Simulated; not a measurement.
# Optical response of a layer of GeBr2 (model structure), part 3 of 3

Aim: how much light one layer of GeBr2 (model structure) absorbs, and at which energies. The cell was made here by substitution or stacking, whether or not such a phase is known.

DFT, PBE, plane-wave PAW, default files, scalar-relativistic, independent-particle optical response without local fields.

So far. Step 3 (Ground state and bands): There is a gap, 2.33 eV on the path, so no carriers' term is needed.

### Step 5. Static response with local fields

A static field by perturbation theory: the induced potential is included, and the Born charges come with it.

This step: DFT, PBE, plane-wave PAW, default files, scalar-relativistic, static field response by perturbation theory with local fields.

Input file input.yaml:

```yaml
crystal:
  lattice:
    - [4.0677888215, 3.1e-09, 0.0]
    - [-2.0338944134, 3.5228084551, 0.0]
    - [0.0, 0.0, 18.21]
  atoms:
    - { symbol: Br, position: [0.0, 0.0, 0.5882480011] }
    - { symbol: Br, position: [0.6666666667, 0.3333333333, 0.4117519989] }
    - { symbol: Ge, position: [0.3333333333, 0.6666666667, 0.5] }
  periodic: [true, true, false]
kpoints:
  mp_grid: { grid: [8, 8, 1] }
scf:
  occupations: { method: fixed }
hamiltonian:
  xc: pbe
  pseudopotentials: { kind: paw }
dielectric: {}
```

Started as:

```
dft run input.yaml --threads 4 --pin off --max-ram 8192MiB --backend cpu --events-out ev --progress --plain --runs-dir out
```

Numbers of over 12 decimals in the logs are rounded to 6 here.

Output:

```text
[...]
Warning: crystal.symmetry: narrowed to the stabiliser of the run's FFT grids — unitary ops 12 → 6. A dielectric: run reduces its k-points by its symmetry operations and, unless it solves one direction alone, fills in the field directions that it does not solve by them, which is exact only for operations that map its FFT grids onto themselves: under any other, a row that it fills in would bear another direction's share of the grids' error, or an atom's Born charges a like atom's. Excluded: 6 operations. The run can therefore solve more perturbations, solve them on more k-points, or both, and cost more. [rest of the remark cut]
[...]
Crystal: 3 atoms, lattice volume = 433.168 Å³
Basis set: ecut = 420 eV, 8441 PW (Γ), exchange–correlation on 60×60×432 points (8 copies of the dense FFT grid, shifted against one another)
Bands: 18, of which v1, the nominal top of the filled ones, is band 14 counted from 1 (13 counted from 0)
Symmetry: 12 space group operations
k-points: 21 of 64 (irreducible under 2 space group operations, time reversal used)
[...]
SCF iter   1: F=—  HF=-9863.087964 eV  |F-HF|=—  |Δ(HF+E_count)|=         —  Δρ=5.26e-4  dr2=1.96e-3  ethr=1.77e-3  ⟨swp⟩=7.3  Hψ=2049  notcnv=0  defer=36
[...]
SCF iter  10: F=-9863.088511 eV  HF=-9863.088511 eV  |F-HF|=1.09e-11  |Δ(HF+E_count)|=  4.00e-11  Δρ=4.93e-8  dr2=6.09e-12  ethr=1.00e-12  ⟨swp⟩=15.3  Hψ=2152  notcnv=0
SCF 1 converged in 10 iterations: F = -9863.088511 eV  dr2 = 6.09e-12
[...]
DFPT response loops at Γ: preconditioner auto → none (the input reference at scf.mixing.eps_inf says where Resta's filter doesn't serve); β = 0.50; Broyden in place of MSR1
── the response to a field inside a basis, on 8×8×1 k-points: an SCF that follows is theirs, and a resumed run solves both again ──
Bands: 15, of which v1, the nominal top of the filled ones, is band 14 counted from 1 (13 counted from 0)
k-points: 20 of 64 (irreducible under 2 space group operations, time reversal used)
[...]
Eigensolver: Dense (20 Hₖ)
SCF iter   1: F=—  HF=-9863.084368 eV  |F-HF|=—  |Δ(HF+E_count)|=         —  Δρ=3.44e-5  dr2=1.51e-6  ethr=1.00e-1
[...]
SCF iter   4: F=-9863.084370 eV  HF=-9863.084370 eV  |F-HF|=5.05e-8  |Δ(HF+E_count)|=   9.53e-9  Δρ=1.91e-6  dr2=6.13e-8  ethr=3.41e-10
SCF 1 converged in 4 iterations: F = -9863.084370 eV  dr2 = 6.13e-8
[...]
SCF converged after 10 iterations
Free energy (F): -9863.088511 eV
[...]
Internal energy: -9863.088511 eV  (E = F + TS)
E sigma→0 (E₀):  -9863.088511 eV
Fermi energy:    -6.594641 eV
[...]
--- Band table (eV; the first three rows and the last of 21) ---
  k-point 0: bands = [... 10 lower, -7.9360, -7.7989, -7.7989, -7.1196, -4.2583, -3.0543, -3.0543, -0.5376]
  k-point 1: bands = [... 10 lower, -8.1607, -8.0631, -7.7137, -6.7330, -3.8018, -3.0991, -2.8915, -0.2789]
  k-point 2: bands = [... 10 lower, -8.5889, -8.0152, -7.7475, -6.7093, -3.4936, -2.5704, -2.4706, 0.0719]
  k-point 20: bands = [... 10 lower, -9.0487, -8.2502, -7.8905, -6.6670, -2.6649, -2.3924, -2.0761, 1.2057]
--- Dielectric response (ions clamped): 3 representative field directions + reference, inside a basis on a mesh of 64 k-points (Σ response iterations 15) ---
  ε∞ (high-frequency dielectric tensor):
        2.111664     0.000000     0.000000
        0.000000     2.111664     0.000000
        0.000000     0.000000     1.159963
  α∞ (the layer's polarisability for a field applied outside it; Å, Gaussian; ε∞ is over the cell's 30.228 Å):
        2.674070     0.000000     0.000000
        0.000000     2.674070     0.000000
        0.000000     0.000000     0.384785
  Born effective charges Z* (e; rows j = field, columns β = displacement):
    site 0:
        -2.15368   -0.00000   -0.00000
        -0.00000   -2.15368   -0.00000
        -0.00000   -0.00000   -0.19452
    site 1:
        -2.15368   -0.00000   -0.00000
        -0.00000   -2.15368   -0.00000
        -0.00000   -0.00000   -0.19452
    site 2:
         4.30736    0.00000    0.00000
         0.00000    4.30736    0.00000
         0.00000    0.00000    0.38904
  Z* charge neutrality: 2.066e-3 e pre-enforcement
  solved inside a basis spanned on kpoints, on 8×8×1 k-points, its susceptibility summed on 12×12×1: ε∞ is read to err by 5.7e-3, Z* by 1.9e-2 e (field_mesh: kpoints solves on kpoints); Z* is corrected for what the basis lacks
```

It took 28 s on 4 threads of Intel Xeon Platinum 8375C at 2.90GHz (Ice Lake), shared host; peak memory 1.4 GiB; 99 s of CPU time.

Numbers from this step:

- static polarisability along x: 2.674 Å

Polarisability per area with local fields (Å):

```
2.67 0.00 0.00
0.00 2.67 0.00
0.00 0.00 0.38
```

Diagonal elements. Born, by row:

```
atom  Z*xx (e)  Z*yy (e)  Z*zz (e)
 Br1    -2.154    -2.154    -0.195
 Br2    -2.154    -2.154    -0.195
 Ge3     4.307     4.307     0.389
```

The principal values of the polarisability per area with local fields are 0.38, 2.67 and 2.67 Å.

### Step 6. What came out

```
gap on the path                                                   : 2.33 eV
least direct gap on the path                                      : 2.85 eV
static polarisability along x                                     : 2.96 Å
onset (0.5 % absorbance, or the direct gap if higher)             : 2.92 eV
strongest absorbance peak                                         : 4.64 eV
peak absorbance                                                   : 21.2 %
static polarisability along x (static response with local fields) : 2.67 Å
```

At this level (PBE, independent particles) the GeBr2 sheet has a static in-plane polarisability of 2.96 Å (2.67 Å with local fields) and absorbs 0.0 % of green light at normal incidence. The gap is indirect (2.33 eV), so absorption without phonons can begin only at the direct gap of 2.85 eV. In the base run the highest peak of the absorbance is 21.2 % of normally incident light, at 4.64 eV (E ∥ x, up to 15 eV). With local fields and the functional's kernel the static response is 2.67 against 2.96 for independent particles (-10 %). In the base spectrum excitons and phonon-assisted transitions are missing, and so are local fields; PBE gaps are as a rule too small, which pulls the onset down and the polarisability up. In the base run ε includes the program's bounded estimate of what the bands above those summed add. In the base run the cell is 18.2 Å high, and the in-plane polarisability is (ε − 1) times that height over 4π; a run in another cell uses its own height.

[Logs are printed without paths, hosts, clocks, repeated set-up lines and the standing remarks that a program may print on its own settings, such as how far it seeks lower states.]

[Hosts, paths, dates, database ids (printed as entryN), source tags and the programs' standing remarks are cut or masked in the printed files.]
